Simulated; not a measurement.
# CdS (F-43m): P_S, q = 0, part 2 of 2

Wanted: the geometry of P_S at charge 0 in CdS (F-43m), and the states that it brings. We take a cell of 54 host atoms with 1 S taken out and 1 P put in.

Plane-wave PAW DFT, r2SCAN; relaxation and single points of a defect supercell.

So far: The structure; Relaxing the atoms, r2SCAN.

### Step 3. Single point on the relaxed structure

Level of this step: plane-wave PAW DFT, r2SCAN; single point of a neutral defect supercell on the structure relaxed with r2SCAN; PAW set soft_1.

Defect states can disperse in a cell of this size, so the energy is taken again at a 2×2×2 shifted mesh, on the relaxed structure. This run also reports how far each state near the gap is spread, and the spin density at the nuclei.

The sampling is now a 2×2×2 shifted mesh.

q0_M1.point/input.yaml reads:

```yaml
crystal:
  checkpoint: "../q0_M1.relax.run"
  host: checkpoint
basis:
  ecutwfc: 500
  xc_grid: 2
hamiltonian:
  xc: r2scan
  pseudopotentials: { kind: paw, paw: { folder: soft_1 } }
kpoints:
  mp_grid: { grid: [2, 2, 2], shift: [0.5, 0.5, 0.5] }
magnetization:
  spin_polarized: true
  initial_magnetization: 1
  spin_locking: { lock_magnetization: hard }
scf:
  occupations: { method: fermi_dirac, width: 0.01 }
  max_iter: 100
output:
  forces: true
  eigenvalues: true
  charged_corrections:
    epsilon: 6.49
    static_epsilon: 10.34
    defect_position: [0.25, 0.583333, 0.583333]
  eigenstates: { localisation: true }
  populations: true
  efg: {}
  band_densities: [{ bands: [v1, v1] }, { bands: [c1, c1] }]
  write_density: true
  write_potential: true
  volumetric_format: npy
checkpoint:
  read: "../q0_M1.relax.run"
  write: "../q0_M1.point.run"
  compress: false
  write_wavefunctions: false
  write_every: 100000
```

Started as:

```
$ dft run input.yaml --threads 4 --pin off --max-ram 15073MiB --backend cpu --events-out ev --progress --plain --runs-dir out
```

Numbers of over 12 decimals in the logs are rounded to 6 here.

The log of the run:

```text
[...]
crystal.checkpoint: the structure is that of <dir>, a `relax` run, at its step 6: its result, under r2scan at a charge of 0 e; 54 atoms read, 0 with a starting moment; crystal.structure_sha256 for this input is
Cd: output.efg is read without spin–orbit coupling, which moves field gradients at and beside such atoms by some per cent and up to a factor of two; PAW files take it under magnetization.noncollinear and magnetization.spin_orbit
[...]
Crystal: 54 atoms, lattice volume = 1371.338 Å³
Basis set: ecut = 500 eV, 34717 PW (Γ), exchange–correlation on 192×192×192 points (8 copies of the dense FFT grid, shifted against one another)
Bands: 422, of which v1, the nominal top of the filled ones, is band 351 counted from 1 (350 counted from 0)
Symmetry: 1 space group operations
[...]
k-points: 4 of 8 (time reversal used)
[...]
Stability of the state it starts from, as read at its close in the collinear treatment: not read, because the mixer in use, unlike msr1, does not test its closes by its own steps (another_mixer); its run was given moments
Starting moments: Σ|m| = 1 μB on 54 of 54 sites; this step starts from the density that it was given
[...]
SCF iter  14: F=-247593.772538 eV  HF=-247593.772538 eV  |F-HF|=2.22e-8  |Δ(HF+E_count)|=   3.58e-8  Δρ=3.80e-7 (↑3.64e-7 ↓3.80e-7)  dr2=6.21e-9  dr2_τ=5.27e-11  dr2_m=6.10e-10  M=1.000 μB ∫|m|=1.131 μB  ethr=4.40e-12  ⟨swp⟩=9.0  Hψ=20613  notcnv=0
SCF 1 converged in 14 iterations: F = -247593.772538 eV  dr2 = 6.21e-9
[...]
this state was not tested for a lower state beside it, because the mixer in use, unlike msr1, does not test its closes by its own steps (another_mixer; see scf.mixing.algorithm and scf.lower_state_search)
SCF converged after 14 iterations
Magnetization: 1.0000 μB (351.0000 up, 350.0000 down)
Absolute magnetization: 1.1361 μB (∫|ρ↑−ρ↓|, with the PAW one-centre terms)
[...]
Per-site moments (μB) at R_I (Å): [(3.6002769798518426e-5, 1.045738), (0.00313858, 1.046907), (0.000190001, 1.046501), [... 51 left out ...]
Free energy (F): -247593.772538 eV
[...]
Internal energy: -247593.772197 eV  (E = F + TS)
E sigma→0 (E₀):  -247593.772367 eV
Entropy (-TS):   -0.000341 eV (-0.006 meV/atom)
Fermi energy:    6.554139 (↑ 7.384141, ↓ 6.554138) eV
[...]
--- Forces (eV/Å), atoms counted from 1 ---
  atom   1  Cd     0.03108189     0.02723019     0.02469648
  atom   2  S     -0.01998006    -0.01959649    -0.02538484
  [... 1 atom left out ...]
  atom   4  S     -0.02511830    -0.02271124    -0.03337429
  [... 1 atom left out ...]
  atom   6  S     -0.03420166    -0.03770463     0.00953048
  [... 3 atoms left out ...]
  atom  10  P     -0.04290569    -0.05835697     0.05665026
  [... 6 atoms left out ...]
  atom  17  Cd     0.04580217     0.02718239    -0.02672361
  [... 8 atoms left out ...]
  atom  26  S     -0.03321160    -0.01145223    -0.02285640
  [... 2 atoms left out ...]
  atom  29  Cd     0.02061073     0.06642815    -0.02311469
  [... 3 atoms left out ...]
  atom  33  Cd     0.05373320     0.06574117     0.01678062
  [... 1 atom left out ...]
  atom  35  Cd     0.02263020     0.02189426     0.01057359
  [... 10 atoms left out ...]
  atom  46  S     -0.02017658    -0.01993473    -0.02692406
  [... 1 atom left out ...]
  atom  48  S     -0.03292019    -0.01390723    -0.00102960
  [... 6 atoms left out ...]
  max |Σ_I F_I| component: 3.53e-3 eV/Å
--- PAW observables at the nuclei: V_zz in 10²¹ V/m², potentials from the cell's mean, atoms counted from 1 ---
  [... 6 lines on atoms farther from the defect left out ...]
  atom   4  S  V_zz =    -0.733000   η = 0.2544   by run symmetry: allowed
            electrostatic potential = -1632.977621 V   contact ρ = 19867.300048 e/Å³   contact ρ_s (e/Å³): all electrons -0.011420, valence -0.011882
  [... 2 lines on atoms farther from the defect left out ...]
  atom   6  S  V_zz =    +0.560062   η = 0.5529   by run symmetry: allowed
[...]
atom  10  P  V_zz =   +11.041611   η = 0.1289   by run symmetry: allowed
[...]
atom  17  Cd V_zz =    +3.360755   η = 0.7984   by run symmetry: allowed
[...]
atom  26  S  V_zz =    +2.132385   η = 0.1344   by run symmetry: allowed
[...]
atom  29  Cd V_zz =    -6.917477   η = 0.3563   by run symmetry: allowed
[...]
atom  33  Cd V_zz =    -4.110058   η = 0.5848   by run symmetry: allowed
[...]
atom  35  Cd V_zz =    -7.481234   η = 0.0766   by run symmetry: allowed
[...]
atom  46  S  V_zz =    -0.401860   η = 0.9562   by run symmetry: allowed
[...]
atom  48  S  V_zz =    +2.111356   η = 0.0747   by run symmetry: allowed
[...]
--- Band table (eV; the first three rows and the last of 8) ---
[...]
[... further k-points left out ...]
--- Löwdin populations: 54 sites ---
  site symbol       q [e]    m [muB]
     0     Cd     18.7048    -0.0000
     1      S      7.1093     0.0041
  [... 1 atom left out ...]
     3      S      7.1102     0.0039
  [... 1 atom left out ...]
     5      S      7.0991     0.0357
  [... 3 atoms left out ...]
     9      P      6.1835     0.6062
  [... 6 atoms left out ...]
    16     Cd     18.7162     0.0074
  [... 8 atoms left out ...]
    25      S      7.0862     0.0671
  [... 2 atoms left out ...]
    28     Cd     18.7192    -0.0003
  [... 3 atoms left out ...]
    32     Cd     18.7164     0.0085
  [... 1 atom left out ...]
    34     Cd     18.7194    -0.0011
  [... 10 atoms left out ...]
    45      S      7.1034     0.0200
  [... 1 atom left out ...]
    47      S      7.0861     0.0684
  [... 6 atoms left out ...]
  spilling = 0.007125 (of n_electrons = 701.000000)
--- Band densities, each state counted as filled ---
  window                                       electrons  max residual (eV)  cut levels
  bands: [v1, v1]                    1.000000 + 1.000000             1.9e-4           0
  bands: [c1, c1]                    1.000000 + 1.000000             2.6e-4           0
```

Elapsed: 14 min, on 4 threads of Arm Neoverse V2, shared host; peak memory 13 GiB; 52 min of CPU time.

Under r2SCAN at a 2×2×2 shifted mesh the largest force component on this structure is 0.07 eV/Å.

States next to the filling edge at the first k-point, on the run's own zero (eigenstates.tsv). The participation number counts the atoms that a state is spread over, of 54; bands count from 0.

```
spin  band  energy (eV)  occupation  participation  largest share on  share
down   344        5.867        1.00           32.5               S48   0.05
down   345        5.877        1.00           33.0               S38   0.05
down   346        6.102        1.00           28.6               P10   0.08
down   347        6.156        1.00           30.8               S24   0.05
down   348        6.221        1.00            6.6               P10   0.34
down   349        6.511        0.99           10.3               P10   0.26
down   350        6.866        0.00            5.3               P10   0.40
down   351        8.357        0.00           52.9              Cd39   0.02
down   352        9.538        0.00           52.6              Cd31   0.02
down   353        9.785        0.00           51.2              Cd49   0.03
down   354        9.940        0.00           42.5              Cd49   0.06
  up   345        5.849        1.00           32.7               S16   0.05
  up   346        5.996        1.00           26.4               P10   0.12
  up   347        6.069        1.00           26.6               P10   0.11
  up   348        6.139        1.00            7.1               P10   0.33
  up   349        6.316        1.00           28.9               P10   0.11
  up   350        6.421        1.00           14.1               P10   0.21
  up   351        8.347        0.00           52.9              Cd39   0.02
  up   352        9.533        0.00           52.7              Cd31   0.02
  up   353        9.782        0.00           51.2              Cd49   0.03
  up   354        9.922        0.00           46.6              Cd31   0.03
  up   355        9.929        0.00           42.3              Cd49   0.06
```

Under r2SCAN at the first k-point of a 2×2×2 shifted mesh, the highest filled state is spin down, spread over 10 of 54 atoms, and the lowest empty one, 0.36 eV above it, is spin down, spread over 5 of 54 atoms.

Valence electrons by atom (Löwdin), nearest atoms first, with the excess over far atoms of the same element, which can also hold differences between inequivalent host sites (the log counts sites from 0):

```
atom  distance from the centre (Å)  electrons  excess
 P10                          0.04      6.183       -
Cd29                          2.51     18.719   0.015
Cd35                          2.52     18.719   0.015
Cd17                          2.53     18.716   0.012
Cd33                          2.56     18.716   0.012
 S48                          4.08      7.086  -0.024
 S26                          4.10      7.086  -0.024
  S6                          4.16      7.099  -0.011
```

The largest moments in the atoms' spheres: P10 0.30, S48 0.05, S26 0.05, S14 0.03, S6 0.03, Cd33 0.03 μB.

Isotropic hyperfine couplings from the contact spin densities (Fermi contact term with core polarisation, no dipolar part), the largest:

```
atom  isotope  distance from the centre (Å)  contact spin density (e/Å³)  A (MHz)
 P10      31P                          0.04                        0.538    144.5
Cd35    111Cd                          2.52                       -0.916    129.2
Cd29    111Cd                          2.51                       -0.891    125.7
Cd19    111Cd                          6.41                       -0.171     24.1
Cd41    111Cd                          6.40                       -0.148     20.9
 Cd7    111Cd                          4.83                       -0.134     19.0
Cd45    111Cd                          4.87                       -0.119     16.8
Cd13    111Cd                          4.84                       -0.118     16.6
Cd51    111Cd                          4.84                       -0.116     16.3
Cd33    111Cd                          2.56                      -0.0924     13.0
```

Spin density in the ac plane at fractional y = 0.583, through the centre, with atoms of S and P within 0.45 Å of it.

Values in e/Å³, 13 rows by 16 columns, each cell a mean:
```
0.00 0.00 0.00 0.00 0.00 0.00 0.00 0.00 0.00 0.00 0.00 0.00 0.00 0.01 0.02 0.00
0.01 0.00 0.00 0.00 0.01 0.00 0.00 0.00 0.00 0.00 0.00 0.00 0.00 0.00 0.00 0.03
0.00 0.00 0.00 0.00 0.00 0.00 0.00 0.00 0.00 0.00 0.00 0.00 0.00 0.00 0.00 0.01
0.00 0.01 0.03 0.02 0.00 0.00 0.00 0.00 0.00 0.00 0.00 0.00 0.00 0.00 0.00 0.00
0.00 0.01 0.09 0.12 0.01 0.00 0.00 0.00 0.00 0.00 0.00 0.00 0.00 0.00 0.00 0.00
0.00 0.00 0.01 0.02 0.05 0.06 0.01 0.00 0.00 0.00 0.01 0.00 0.00 0.00 0.00 0.01
0.00 0.00 0.00 0.00 0.07 0.10 0.02 0.00 0.00 0.00 0.00 0.00 0.00 0.00 0.00 0.00
0.00 0.00 0.00 0.00 0.01 0.01 0.01 0.00 0.00 0.00 0.00 0.00 0.00 0.00 0.00 0.00
0.00 0.00 0.00 0.00 0.00 0.00 0.00 0.00 0.02 0.00 0.00 0.00 0.00 0.00 0.00 0.00
0.00 0.00 0.00 0.00 0.00 0.00 0.00 0.00 0.02 0.01 0.01 0.00 0.00 0.00 0.00 0.00
0.00 0.00 0.00 0.00 0.01 0.00 0.00 0.00 0.00 0.01 0.02 0.00 0.00 0.00 0.00 0.00
0.00 0.00 0.00 0.00 0.00 0.00 0.00 0.00 0.00 0.00 0.00 0.00 0.00 0.00 0.00 0.00
0.00 0.00 0.00 0.00 0.00 0.00 0.00 0.00 0.00 0.00 0.00 0.00 0.00 0.01 0.00 0.00
```
Columns run along a (12.5 Å), rows up along c (12.5 Å). Atoms in or near the plane, at fractional coordinates: S at (0.25, 0.25), P at (0.25, 0.59), S at (0.25, 0.92), S at (0.58, 0.25), S at (0.58, 0.59), S at (0.59, 0.92), S at (0.91, 0.25), S at (0.92, 0.58), S at (0.92, 0.91).

Electrostatic potential energy in the ac plane at fractional y = 0.583, through the centre, with atoms of S and P within 0.45 Å of it. With pseudopotentials it is smooth inside the atoms' cores, unlike the true potential.

Ten even steps from '0' (-36 eV) to '9' (12 eV), each cell a mean:
```
87788851137887788841258877788742478
89999951111799999840213899999720115
79999985100489999983101699999961101
79999999754689999999655799999997434
99999999998899999999998899999999988
89999999998788999999988789999999998
67899999997656899999987556899999987
66689887888655689988898655789988998
87788851137877788841258877788732378
89999850001689999840213899999711116
89999985100489999983101699999961102
89999999754689999999655799999997545
99999999998899999999998899999999988
88999999998889999999988789999999988
56799999997667899999987557899999986
55689988898655789888898655789888987
87788852248877788731258877788622478
99999840113799999720204899999711116
89999984100589999972002799999951103
89999999744789999998656899999997545
99999999998899999999998999999999988
88999999998888999999988788999999988
56789999998656899999987556899999986
55679988898755689988898655689988997
```
Columns run along a (12.5 Å; values clipped at the 3rd and 97th percentile), rows up along c (12.5 Å). Atoms in or near the plane, at fractional coordinates: S at (0.25, 0.25), P at (0.25, 0.59), S at (0.25, 0.92), S at (0.58, 0.25), S at (0.58, 0.59), S at (0.59, 0.92), S at (0.91, 0.25), S at (0.92, 0.58), S at (0.92, 0.91).

Valence density in the ac plane at fractional y = 0.583, through the centre, with atoms of S and P within 0.45 Å of it. It is the smooth field of the valence electrons, not physical close to the nuclei.

Ten even steps from '0' (0.0 e/Å³) to '9' (1.4 e/Å³), each cell a mean:
```
23321357664223212367653223212466642
21001257347411001366256310001375465
31000025657520000136557410000146457
31000001356420000002466410000013566
21000000012210000000122210000000122
11000000001221000000012210000000011
33100000012575100000012673100000012
45311122222489411223212497311222112
22221233343223212367653223212466642
21001233114321001366256310001474365
31000023323320000136557410000146466
31000001234310000002465410000013565
11000000012210000000122210000000122
21000000001211000000012210000000012
65200000012453100000013663100000013
68421122211465211233212586211222112
23221367653222212466653222212566642
21001266356310001365265210001474465
31000125557520000136566410000256466
31000001466420000002455310000013565
11000000112210000000122110000000122
21000000001221000000012221000000012
65210000001464200000012684100000013
68521123221378411223212598311122112
```
Columns run along a (12.5 Å), rows up along c (12.5 Å). Atoms in or near the plane, at fractional coordinates: S at (0.25, 0.25), P at (0.25, 0.59), S at (0.25, 0.92), S at (0.58, 0.25), S at (0.58, 0.59), S at (0.59, 0.92), S at (0.91, 0.25), S at (0.92, 0.58), S at (0.92, 0.91).

From the caveats of place-levels on the r2SCAN run of this state at a 2×2×2 shifted mesh, each cut to its opening words:

- charge 0 (1 μB): flagged: stability check not made

### Step 4. Outcome

| Property | Result |
| --- | --- |
| charge | 0 |
| total moment | 1.00 μB, locked in the input |
| energy gained in the first finished relaxation of this state as set up | 0.54 eV, from the randomly displaced start |
| largest displacement from the ideal sites | 0.13 Å |
| neighbours of P10 | Cd 2.49, Cd 2.49, Cd 2.56, Cd 2.60, S 4.08, S 4.10, S 4.13, S 4.15, S 4.15 Å |
| move of P10 off its site | 0.05 Å |
| highest filled state at the first k-point | spin down, spread over 10 of 54 atoms |
| lowest empty state at the first k-point | 0.36 eV above it, spin down, spread over 5 of 54 atoms |
| largest moment in an atom's sphere | 0.30 μB on P10 |
| largest contact hyperfine coupling | 144 MHz (31P, P10) |

In words: At charge 0 the cell relaxes by 0.54 eV from its start (a figure that depends in part on that start) in its first finished relaxation; after the last one (r2SCAN) atoms stand up to 0.13 Å from the ideal sites; at the first k-point the highest filled state is spread over 10 of 54 atoms and the lowest empty one lies 0.36 eV above it. place-levels (r2SCAN) holds charge 0 at 1 μB, and puts (+1/0) at 0.00 eV (with band filling) and (0/−1) at 0.50 eV above the valence top, with a gap of 1.54 eV. The energy fell by 0.543 eV from the randomly displaced start; against the sites as typed, Cd17 ends farthest off, by 0.13 Å, once the mean shift is taken out. Keep in mind: r2SCAN makes the gap too small and tends to spread out bound carriers; spin–orbit coupling, which can matter with heavy atoms, is left out.

[Logs are printed without paths, hosts, clocks, repeated set-up lines and the standing remarks that a program may print on its own settings, such as how far it seeks lower states.]

[Hosts, paths, dates, database ids (printed as entryN), source tags and the programs' standing remarks are cut or masked in the printed files.]

[A defect's name tells the site on which it was built; relaxed atoms can leave that site.]

[For some hosts the program warned that the k-mesh of the response run may be too coarse for force constants and the static dielectric constant; such warnings are not shown here.]
